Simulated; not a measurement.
# AlN (P6_3mc): Ca_Al-Bi_N, q = +1, part 2 of 2

Aim: the structure, spin and electronic states of Ca_Al-Bi_N in AlN (P6_3mc) with charge +1. The model is a cell of 72 host atoms with 1 Al and 1 N taken out and 1 Ca and 1 Bi put in.

Plane-wave PAW DFT, r2SCAN; relaxation and single points of a defect supercell at fixed charge in a uniform background.

So far: Set-up; Relaxation, r2SCAN.

## (3) Levels and charges at this geometry

Level of this step: plane-wave PAW DFT, r2SCAN; single point of a charged defect supercell on the structure relaxed with r2SCAN; PAW set soft_1.

Defect states can disperse in a cell of this size, so the energy is taken again at a 2×2×2 shifted mesh, on the relaxed structure. This run also reports how far each state near the gap is spread.

The sampling is now a 2×2×2 shifted mesh.

qp1.point/input.yaml

```yaml
crystal:
  checkpoint: "../qp1.relax.run"
  host: checkpoint
total_charge: 1
basis:
  ecutwfc: 500
  xc_grid: 2
hamiltonian:
  xc: r2scan
  pseudopotentials: { kind: paw, paw: { folder: soft_1 } }
kpoints:
  mp_grid: { grid: [2, 2, 2], shift: [0.5, 0.5, 0.5] }
scf:
  occupations: { method: fermi_dirac, width: 0.01 }
  max_iter: 60
output:
  forces: true
  eigenvalues: true
  charged_corrections:
    epsilon: [4.49, 4.49, 4.72]
    static_epsilon: [8.15, 8.15, 9.65]
    defect_position: [0.333333, 0.5, 0.47]
  eigenstates: { localisation: true }
  populations: true
  band_densities: [{ bands: [v1, v1] }, { bands: [c1, c1] }]
  write_density: true
  write_potential: true
  volumetric_format: npy
checkpoint:
  read: "../qp1.relax.run"
  write: "../qp1.point.run"
  compress: false
  write_wavefunctions: false
  write_every: 100000
```

Started as:

```console
$ dft run input.yaml --threads 4 --pin off --max-ram 7536MiB --backend cpu --events-out ev --progress --plain --runs-dir out
```

Numbers of over 12 decimals in the logs are rounded to 6 here.

The program printed:

```text
[...]
crystal.checkpoint: the structure is that of <dir>, a `relax` run, at its step 18: its result, under r2scan at a charge of 1 e; 72 atoms read, 0 with a starting moment; crystal.structure_sha256 for this input is
[...]
Crystal: 72 atoms, lattice volume = 748.907 Å³
Basis set: ecut = 500 eV, 18913 PW (Γ), exchange–correlation on 144×144×150 points (8 copies of the dense FFT grid, shifted against one another)
Bands: 224, of which v1, the nominal top of the filled ones, is band 152 counted from 1 (151 counted from 0)
Symmetry: 1 space group operations
[...]
k-points: 4 of 8 (time reversal used)
[...]
SCF iter   8: F=-46730.770296 eV  HF=-46730.770296 eV  |F-HF|=1.43e-9  |Δ(HF+E_count)|=   4.99e-8  Δρ=1.46e-6  dr2=1.35e-8  dr2_τ=1.40e-9  ethr=3.29e-11  ⟨swp⟩=13.2  Hψ=5394  notcnv=0
SCF 1 converged in 8 iterations: F = -46730.770296 eV  dr2 = 1.35e-8
[...]
SCF converged after 8 iterations
Free energy (F): -46730.770296 eV
[...]
Internal energy: -46730.770296 eV  (E = F + TS)
E sigma→0 (E₀):  -46730.770296 eV
Fermi energy:    9.669254 eV
[...]
--- Forces (eV/Å), atoms counted from 1 ---
  atom   1  Al     0.04780151    -0.01924532     0.01112631
  atom   2  Al     0.28606805     0.06793428     0.06472317
  [... 6 atoms left out ...]
  atom   9  Al    -0.04274029     0.01810402     0.04440363
  atom  10  Al     0.04933587    -0.00977612    -0.20378359
  atom  11  Bi    -0.20818835    -0.18027970     0.03314634
  [... 1 atom left out ...]
  atom  13  Al     0.02656999    -0.00060327    -0.02404553
  [... 12 atoms left out ...]
  atom  26  Al    -0.09856399     0.09664869    -0.04124961
  [... 7 atoms left out ...]
  atom  34  Ca     0.12269156    -0.14240149     0.11874465
  atom  35  N      0.25582236     0.12662094     0.02010808
  [... 4 atoms left out ...]
  atom  40  N     -0.02801668     0.04246853     0.07068564
  [... 2 atoms left out ...]
  atom  43  N     -0.05584224    -0.07354375    -0.02259915
  [... 29 atoms left out ...]
  max |Σ_I F_I| component: 2.12e-2 eV/Å
[...]
F Makov-Payne    = n/a  (the rows are of the electrons' constant alone; dft place-levels tells what screens the charge)
[...]
--- Band table (eV) ---
[...]
[... further k-points left out ...]
--- Löwdin populations: 72 sites ---
  site symbol       q [e]
     0     Al      1.8429
     1     Al      2.0779
  [... 6 atoms left out ...]
     8     Al      1.9746
     9     Al      2.0075
    10     Bi     14.8365
  [... 1 atom left out ...]
    12     Al      1.8673
  [... 12 atoms left out ...]
    25     Al      1.8666
  [... 7 atoms left out ...]
    33     Ca      8.1205
    34      N      6.0571
  [... 4 atoms left out ...]
    39      N      6.1509
  [... 2 atoms left out ...]
    42      N      6.1696
  [... 29 atoms left out ...]
  spilling = 0.009173 (of n_electrons = 304.000000)
--- Band densities, each state counted as filled ---
  window                                       electrons  max residual (eV)  cut levels
  bands: [v1, v1]                               2.000000             3.1e-9           0
  bands: [c1, c1]                               2.000000             1.9e-4           0
```

The job ended after 89 s (4 threads of Arm Neoverse V1, shared host; peak memory 4.2 GiB; 5.8 min of CPU time).

Under r2SCAN at a 2×2×2 shifted mesh the largest force component on this structure is 0.29 eV/Å, so it isn't at rest in these settings.

States next to the filling edge at the first k-point, on the run's own zero (eigenstates.tsv). The participation number counts the atoms that a state is spread over, of 72; bands count from 0.

| spin | band | energy (eV) | occupation | participation | largest share on | share |
| --- | --- | --- | --- | --- | --- | --- |
| both | 146 | 7.244 | 2.00 | 31.0 | N36 | 0.07 |
| both | 147 | 7.270 | 2.00 | 26.3 | N36 | 0.09 |
| both | 148 | 7.437 | 2.00 | 9.8 | N40 | 0.27 |
| both | 149 | 7.739 | 2.00 | 6.0 | N43 | 0.39 |
| both | 150 | 9.093 | 2.00 | 7.5 | Bi11 | 0.32 |
| both | 151 | 9.155 | 2.00 | 6.8 | Bi11 | 0.33 |
| both | 152 | 9.907 | 0.00 | 6.0 | Bi11 | 0.34 |
| both | 153 | 13.073 | 0.00 | 29.4 | Ca34 | 0.08 |
| both | 154 | 13.130 | 0.00 | 20.7 | Ca34 | 0.18 |
| both | 155 | 13.318 | 0.00 | 42.4 | Al10 | 0.06 |
| both | 156 | 13.426 | 0.00 | 45.5 | Ca34 | 0.07 |

Under r2SCAN at the first k-point of a 2×2×2 shifted mesh, the highest filled state is spread over 7 of 72 atoms, and the lowest empty one, 0.75 eV above it, is spread over 6 of 72 atoms.

Valence electrons by atom (Löwdin), nearest atoms first, with the excess over far atoms of the same element, which can also hold differences between inequivalent host sites (the log counts sites from 0):

| atom | distance from the centre (Å) | electrons | excess |
| --- | --- | --- | --- |
| Bi11 | 0.66 | 14.837 | - |
| Ca34 | 2.13 | 8.120 | - |
| N35 | 2.38 | 6.057 | -0.012 |
| Al2 | 2.61 | 2.078 | 0.227 |
| Al10 | 2.61 | 2.007 | 0.156 |
| N43 | 2.74 | 6.170 | 0.100 |
| N40 | 2.99 | 6.151 | 0.082 |
| Al13 | 3.03 | 1.867 | 0.016 |

Smooth density of the highest filled band in the ac plane at fractional y = 0.500, through the centre, with atoms of Al and Bi and N within 0.45 Å of it.

Ten steps, logarithmic in the rise over the least value, from '0' (0.00 × 1e-2 Å⁻³) to '9' (7.14 × 1e-2 Å⁻³), each cell a mean:
```
00000000000002442000000221
00000000000012320000000121
00000000000000000000000000
00000000000100000000000000
11000000000110000000000001
22000000012321000000000001
11221000013320000001100001
02431000001100000011100000
01210122210011110001000000
00012344332222210000000000
01245555554211100000000000
01367776555312211210000001
12578876535434522331112112
12578879965545534443112212
01467889976534334432111100
00246889886421112221000000
00024788874200111100000000
13431466532331000001110000
03664133246642000012210000
33464201367642210000100012
44322211344455320000000023
44310001102565310000000012
23210000002443100000000001
00000000001211121000000000
```
Columns run along a (9.3 Å), rows up along c (10.0 Å). Atoms in or near the plane, at fractional coordinates: Al at (0.23, 0.16), Bi at (0.29, 0.42), N at (0.10, 0.70), Al at (0.78, 0.49), N at (0.90, 0.44), N at (0.78, 0.19), Al at (0.78, 0.01), N at (0.76, 0.68).

Smooth density of the lowest empty band in the ac plane at fractional y = 0.500, through the centre, with atoms of Al and Bi and N within 0.45 Å of it.

Ten steps, logarithmic in the rise over the least value, from '0' (0.00 Å⁻³) to '9' (0.18 Å⁻³), each cell a mean:
```
00000000000000000000000110
00000000000000000000000110
00000000000000000000000000
00000000000000000000000000
00000000010000000000000000
11000000123200000000000000
01221000012200000000000000
13431000000000000111000000
01210001222100100011000000
01234302455411210000000000
12567523677632320111110011
24788744799743541332222123
34799854689846863554344456
34799878789847965665445456
23678867689745744555433234
02467762378632422333211011
00135653245310100111000000
12212342011000000001100000
13552011111210000013310000
02553100123310000011100000
22122100011000000000000001
22100000000010000000000001
11100000000000000000000000
00000000000000000000000000
```
Columns run along a (9.3 Å), rows up along c (10.0 Å). Atoms in or near the plane, at fractional coordinates: Al at (0.23, 0.16), Bi at (0.29, 0.42), N at (0.10, 0.70), Al at (0.78, 0.49), N at (0.90, 0.44), N at (0.78, 0.19), Al at (0.78, 0.01), N at (0.76, 0.68).

Valence density in the ac plane at fractional y = 0.500, through the centre, with atoms of Al and Bi and N within 0.45 Å of it. It is the smooth field of the valence electrons, not physical close to the nuclei.

Ten steps, logarithmic in the rise over the least value, from '_' (0.1 e/Å³) to '@' (6.4 e/Å³), each cell a mean:
```
==....--++**##**++--..__::==**##**++--..::==**####**
==::..--==**##**++--....--==**##**++--::::==**####**
--....::--==++==--::::::::--==++++--::....--++****==
::......::::--::::--====----------::..____::--====--
::------::....::--++****++==::....::::::::::::..::::
==++**++==::__::==**####**==::..::--==++==--::__..--
**####**++--..::==++****++==::..--++**##**++--....==
++####**==::....::--====--::..::--++##%%##++--..::--
==++++==--..______..............::==******==::....::
::------::........______..::......::======--..____..
::......::::::::::::....::--::::..::::::::::::::::::
--::..::::--==++++==--::::--====----..____::==++++++
++--..::--==##%%%%##==----==****++==::__..--++####**
==--....--++%%@@@@%%**----++**##**==--....==++####**
--..____::++%%@@@@%%++----==****++--::....::==++**++
::______..--**####**==::..--====--::..__....::--==--
::::......::--====--::....::::::::::::::::::::::..::
--======--::::------------::..__..--==++++==--..__::
++**##**==--..::--==++++++==::__::==**####**==::..--
++######++--....--++**##**++--..::==**####**==::::--
==******==::....--++**##**==::..::--++****==--....::
--======--::::::::--==++==--......::--------..____..
::::::::----------::----::::::::::::::....::::::::::
--..__::==++**++==--....::--==++++==::__..--==++++==
```
Columns run along a (9.3 Å), rows up along c (10.0 Å). Atoms in or near the plane, at fractional coordinates: Al at (0.23, 0.16), Bi at (0.29, 0.42), N at (0.10, 0.70), Al at (0.78, 0.49), N at (0.90, 0.44), N at (0.78, 0.19), Al at (0.78, 0.01), N at (0.76, 0.68).

From the caveats of place-levels on the r2SCAN run of this state at a 2×2×2 shifted mesh, each cut to its opening words:

- charge +1: it parts from the run at its places by a charge that spreads by about 1.8 Å along one vector (1.4 Å or more is wide), by its potential at epsilon [4.49, 4.49, [...]
- charge +1: the far atoms show a dipole or second moment of the defect's charge, for which the correction takes or leaves out 0.174 eV: further moments aren't read, and [...]

## (4) What came out

| Item | Value |
| --- | --- |
| charge | +1 |
| total moment | none, the run has no spin polarisation |
| energy over the lowest state of this charge, uncorrected | 0.07 eV |
| energy gained in the first finished relaxation of this state as set up | 25.42 eV, from the randomly displaced start |
| largest displacement from the ideal sites | 1.20 Å |
| atoms nearest to the centre | Bi 0.66, Ca 2.13, N 2.38, Al 2.61, Al 2.61, N 2.74 Å |
| correction by place-levels, image charge and alignment (r2SCAN) | 0.86 eV |
| highest filled state at the first k-point | spread over 7 of 72 atoms |
| lowest empty state at the first k-point | 0.75 eV above it, spread over 6 of 72 atoms |

What this shows: At charge +1 the cell relaxes by 25.42 eV from its start (a figure that depends in part on that start) in its first finished relaxation; after the last one (r2SCAN) atoms stand up to 1.20 Å from the ideal sites; at the first k-point the highest filled state is spread over 7 of 72 atoms and the lowest empty one lies 0.75 eV above it. place-levels (r2SCAN) holds charge +1 at 2 μB (lowest) and 0 μB (0.09 eV over the lowest), and puts (+1/0) at 1.70 eV above the valence top, with a gap of 4.88 eV. Another run of this charge, with another spin or start, lies 0.07 eV lower under r2SCAN at a 2×2×2 shifted mesh, a margin that sampling or further relaxation can turn. The energy fell by 25.417 eV from the randomly displaced start; against the sites as typed, Ca34 ends farthest off, by 1.20 Å, once the mean shift is taken out. Keep in mind: r2SCAN makes the gap too small and tends to spread out bound carriers; spin–orbit coupling, which can matter with heavy atoms, is left out; force components of up to 0.29 eV/Å remain in a run at the final settings.

[Logs are printed without paths, hosts, clocks, repeated set-up lines and the standing remarks that a program may print on its own settings, such as how far it seeks lower states.]

[Hosts, paths, dates, database ids (printed as entryN), source tags and the programs' standing remarks are cut or masked in the printed files.]

[A defect's name tells the site on which it was built; relaxed atoms can leave that site.]

[For some hosts the program warned that the k-mesh of the response run may be too coarse for force constants and the static dielectric constant; such warnings are not shown here.]
